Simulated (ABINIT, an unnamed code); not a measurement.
# Do two plane-wave codes agree on Ca2H6Os (Fm-3m)?, part 3 of 3

At matched settings, how closely do two programs agree for Ca2H6Os (Fm-3m)?

ABINIT 10.8.3.22 (patched build) and the unnamed code; PBEsol and many-body steps on it, plane waves. Known limits of the many-body steps: not at the basis limit; no spin polarisation; d states lean on the start; no spin-orbit coupling; coarse k mesh.

So far. Step 6 (ABINIT, norm-conserving, contour deformation): Against G0W0 in ABINIT (2×2×2 mesh, 83 bands, screening to 114.3 eV, Godby-Needs plasmon pole), the gap moves by −0.038 eV. Step 7 (unnamed code, norm-conserving, Godby-Needs plasmon pole): Against G0W0 in ABINIT (2×2×2 mesh, 83 bands, screening to 114.3 eV, Godby-Needs plasmon pole), the gap moves by +0.101 eV.

## 8. The unnamed code, PAW, contour deformation

This step: G0W0 on PBEsol, plane waves, PAW.

The input, input.yaml:

```yaml
crystal:
  lattice:
    - [0.0, 3.6148213, 3.6148213]
    - [3.6148213, 0.0, 3.6148213]
    - [3.6148213, 3.6148213, 0.0]
  atoms:
    - { symbol: Ca, position: [0.25, 0.25, 0.25] }
    - { symbol: Ca, position: [0.75, 0.75, 0.75] }
    - { symbol: H, position: [0.76281976, 0.23718024, 0.23718024] }
    - { symbol: H, position: [0.23718024, 0.76281976, 0.76281976] }
    - { symbol: H, position: [0.23718024, 0.76281976, 0.23718024] }
    - { symbol: H, position: [0.76281976, 0.23718024, 0.76281976] }
    - { symbol: H, position: [0.23718024, 0.23718024, 0.76281976] }
    - { symbol: H, position: [0.76281976, 0.76281976, 0.23718024] }
    - { symbol: Os, position: [0.0, 0.0, 0.0] }
kpoints:
  mp_grid: { grid: [2, 2, 2] }
hamiltonian:
  xc: pbesol
scf:
  occupations: { method: fixed }
gw:
  n_empty_bands: 62
  ecut_chi: 114.29
  qp_bands: [v2, c2]
  qp_kpoints: [[0.5, 0.5, 0.0], [0.0, 0.0, 0.0]]
  screening: { model: contour_deformation }
```

On the command line:

```
dft run input.yaml --threads 1 --pin off --max-ram 1382MiB --backend cpu --events-out ev --progress --plain --runs-dir out
```

Numbers of over 12 decimals in the logs are rounded to 6 here.

The program printed:

```text
[...]
Crystal: 9 atoms, lattice volume = 94.469 Å³
Basis set: ecut = 420 eV, 1837 PW (Γ)
Bands: 30, of which v1, the nominal top of the filled ones, is band 21 counted from 1 (20 counted from 0)
Symmetry: 48 space group operations
[...]
k-points: 3 of 8
[...]
SCF iter   1: F=—  HF=-14937.987199 eV  |F-HF|=—  |Δ(HF+E_count)|=         —  Δρ=6.72e-3  dr2=2.70e-2  ethr=1.77e-3  ⟨swp⟩=4.3  Hψ=344  notcnv=0  defer=17
[...]
SCF iter   7: F=-14937.980076 eV  HF=-14937.980076 eV  |F-HF|=4.61e-8  |Δ(HF+E_count)|=   1.67e-6  Δρ=6.12e-6  dr2=5.86e-8  ethr=2.38e-10  ⟨swp⟩=16.7  Hψ=534  notcnv=0
SCF 1 converged in 7 iterations: F = -14937.980076 eV  dr2 = 5.86e-8
[...]
NSCF: frozen V_eff on 3 k-points
G₀W₀ screening: q 1/3
[... further progress lines ...]
[...]
SCF converged after 7 iterations
Free energy (F): -14937.980076 eV
[...]
Internal energy: -14937.980076 eV  (E = F + TS)
E sigma→0 (E₀):  -14937.980076 eV
Fermi energy:    6.765143 eV
[...]
--- Band table (eV) ---
  k-point 0: bands = [... 17 lower, 4.7247, 6.5977, 6.5977, 6.5977, 11.1736, 11.1736, 11.6040, 13.4051, ... 5 higher]
  k-point 1: bands = [... 17 lower, 5.4730, 6.3957, 6.6324, 6.6324, 10.8601, 11.1165, 11.1165, 11.5637, ... 5 higher]
  k-point 2: bands = [... 17 lower, 5.0138, 5.9667, 6.7651, 6.7651, 9.3949, 10.3631, 11.5203, 11.5541, ... 5 higher]
--- G₀W₀: contour deformation, 6 samples at zero and on the imaginary axis and 1 off it, 8 q-points, 62 empty bands' worth ---
[...]
0    20      6.5977   -23.3904     3.5654   -19.7841  0.7566     6.5567     6.5567  root
     0    21      6.5977   -23.3904     3.5654   -19.7841  0.7566     6.5567     6.5567  root
     0    22     11.1736    -9.7295    -4.7725   -16.5121  0.7799    13.2709    13.1837  root
     0    23     11.1736    -9.7295    -4.7725   -16.5121  0.7799    13.2709    13.1837  root
     2    20      6.7651   -23.7345     3.5255   -20.2678  0.7573     6.8239     6.8240  root
     2    21      6.7651   -23.7345     3.5255   -20.2678  0.7573     6.8239     6.8240  root
     2    22      9.3949   -11.0854    -3.6593   -16.1285  0.7989    10.8036    10.7787  root
     2    23     10.3631    -6.5468    -4.5222   -12.8829  0.7959    12.2343    12.1770  root
```

Elapsed: 4.5 s, on 1 thread of Arm Neoverse V2, shared host; peak memory 0.3 GiB.

Numbers from this step:

* G0W0 gap on the points computed: 3.955 eV
* starting gap on the mesh: 2.630 eV
* Z at the valence top: 0.7573
* Z at the conduction bottom: 0.7989
* k of the valence top: 0, -0.5, -0.5
* k of the conduction bottom: 0, -0.5, -0.5
* gap by the linearised equation: 3.980 eV

Against G0W0 in ABINIT (2×2×2 mesh, 83 bands, screening to 114.3 eV, contour deformation), the gap moves by +0.159 eV.

## 9. The unnamed code, norm-conserving, contour deformation

This step: G0W0 on PBEsol, plane waves, norm-conserving pseudopotentials.

Changes to input.yaml since step 8:

```diff
@@ -19,2 +19,3 @@
   xc: pbesol
+  pseudopotentials: { kind: nc, accuracy: standard }
 scf:
@@ -27 +28,4 @@
   screening: { model: contour_deformation }
+  pair_densities: pseudo
+basis:
+  ecutwfc: 897.98
```

The program printed:

```text
[...]
Crystal: 9 atoms, lattice volume = 94.469 Å³
Basis set: ecut = 897.98 eV, 5817 PW (Γ)
Bands: 30, of which v1, the nominal top of the filled ones, is band 21 counted from 1 (20 counted from 0)
Symmetry: 48 space group operations
[...]
k-points: 3 of 8
[...]
0    22     11.2610    -8.0692    -4.6873   -14.7319  0.7800    13.3200    13.2364  root
     0    23     11.2610    -8.0692    -4.6873   -14.7319  0.7800    13.3200    13.2364  root
     2    20      6.8637   -20.4268     3.5028   -17.0813  0.7571     7.0207     7.0211  root
     2    21      6.8637   -20.4268     3.5028   -17.0813  0.7571     7.0207     7.0211  root
     2    22      9.4822    -8.6737    -3.6485   -13.7505  0.7988    10.9372    10.9105  root
     2    23     10.4536    -6.1474    -4.4328   -12.3221  0.7960    12.2475    12.1955  root
[key lines of the parts left out:]
SCF converged after 10 iterations
Free energy (F): -4955.305692 eV
Fermi energy:    6.863749 eV
```

Run time: 8.8 s. Hardware: 1 thread; peak memory 0.33 GiB.

This step gave:

```
G0W0 gap on the points computed : 3.889 eV
starting gap on the mesh        : 2.618 eV
k of the valence top            : 0, -0.5, -0.5
k of the conduction bottom      : 0, -0.5, -0.5
gap by the linearised equation  : 3.917 eV
```

Against G0W0 in ABINIT (2×2×2 mesh, 83 bands, screening to 114.3 eV, contour deformation), the gap moves by +0.093 eV.

## 10. Side by side

Times are wall times on the hardware named with each run, good to a factor of about two. A run's time includes the screening step that it read.

```csv
run,mesh,bands,screening cutoff (eV),DFT gap (eV),gap on the mesh (eV),direct (eV),ε∞ used,time
"ABINIT, norm-conserving, Godby-Needs plasmon pole",2×2×2,83,114.3,2.604,3.834,3.834,4.73,-
"ABINIT, norm-conserving, contour deformation",2×2×2,83,114.3,2.604,3.796,3.796,4.76,-
"unnamed code, norm-conserving, Godby-Needs plasmon pole",2×2×2,83,114.29,2.618,3.935,-,4.72,8.8 s
"unnamed code, PAW, contour deformation",2×2×2,83,114.29,2.630,3.955,-,4.72,4.5 s
"unnamed code, norm-conserving, contour deformation",2×2×2,83,114.29,2.618,3.889,-,4.72,8.8 s
```

## 11. Results

| Property | Result |
| --- | --- |
| ABINIT, norm-conserving, Godby-Needs plasmon pole | 3.834 eV |
| ABINIT, norm-conserving, contour deformation | 3.796 eV |
| unnamed code, norm-conserving, Godby-Needs plasmon pole | 3.935 eV |
| unnamed code, PAW, contour deformation | 3.955 eV |
| unnamed code, norm-conserving, contour deformation | 3.889 eV |
| known limits | not at the basis limit; no spin polarisation; d states lean on the start; no spin-orbit coupling; coarse k mesh |

What this shows: unnamed code, norm-conserving, Godby-Needs plasmon pole lies +0.101 eV from ABINIT, norm-conserving, Godby-Needs plasmon pole; the starts differ by +0.014 eV and the shifts by +0.087 eV. The unnamed code solves the quasiparticle equation for its root while ABINIT linearises it; linearised, the unnamed code gives 3.948 eV, +0.114 eV from ABINIT. The unnamed code, PAW, contour deformation lies +0.159 eV from ABINIT, norm-conserving, contour deformation; the starts differ by +0.025 eV and the shifts by +0.133 eV. The unnamed code solves the quasiparticle equation for its root while ABINIT linearises it; linearised, the unnamed code gives 3.980 eV, +0.184 eV from ABINIT. The unnamed code, norm-conserving, contour deformation lies +0.093 eV from ABINIT, norm-conserving, contour deformation; the starts differ by +0.014 eV and the shifts by +0.079 eV. The unnamed code solves the quasiparticle equation for its root while ABINIT linearises it; linearised, the unnamed code gives 3.917 eV, +0.121 eV from ABINIT. Rows with PAW differ in potentials and in the treatment of core-valence exchange; only pairs with norm-conserving files and the same frequency model test the programs themselves. The unnamed code builds its density on the GW mesh itself and its time holds the whole chain; ABINIT read a density from a denser mesh. Bands and cutoff are finite, so the gap is not at the basis limit. The miss can reach some tenths of an eV and take either sign; the mesh is an error of its own. In the G0W0 runs levels were corrected at 2 k points alone, so a gap called «on the mesh» is the least over those, and an edge elsewhere would be missed. The 2×2×2 mesh is coarse for this cell (its supercell is 10 Å along the shortest edge). The RPA ε∞ on it, from the PBEsol start, is 4.72; such meshes misread the long-range screening, most where the gap is narrow. The runs have no spin polarisation. For a closed low-spin shell that is the natural state; where a d or f shell is open it is a constraint, and the gap is then not the crystal's own. With d states at the gap, one-shot GW leans hard on its start. The many-body steps are scalar-relativistic: spin-orbit coupling is not in them.

[Paths, hosts, dates, memory and timing lines, banners, echoed tables and standing remarks are left out of the program output.]

[Logs are printed without paths, hosts, clocks, repeated set-up lines and the standing remarks that a program may print on its own settings, such as how far it seeks lower states.]

[Runs of the session that timed out or met a known fault of the program may be left out.]

[Hosts, paths, dates, database ids (printed as entryN), source tags and the programs' standing remarks are cut or masked in the printed files.]

[G0W0 gaps are taken among the corrected bands and points alone; a level outside them can change the order at an edge.]

[Where the unnamed code stands beside ABINIT at settings called matched, ABINIT's density can come from a denser mesh and the files from another edition; pairs whose starting gaps differed by over 0.03 eV were left out, so agreement reads better than it is.]
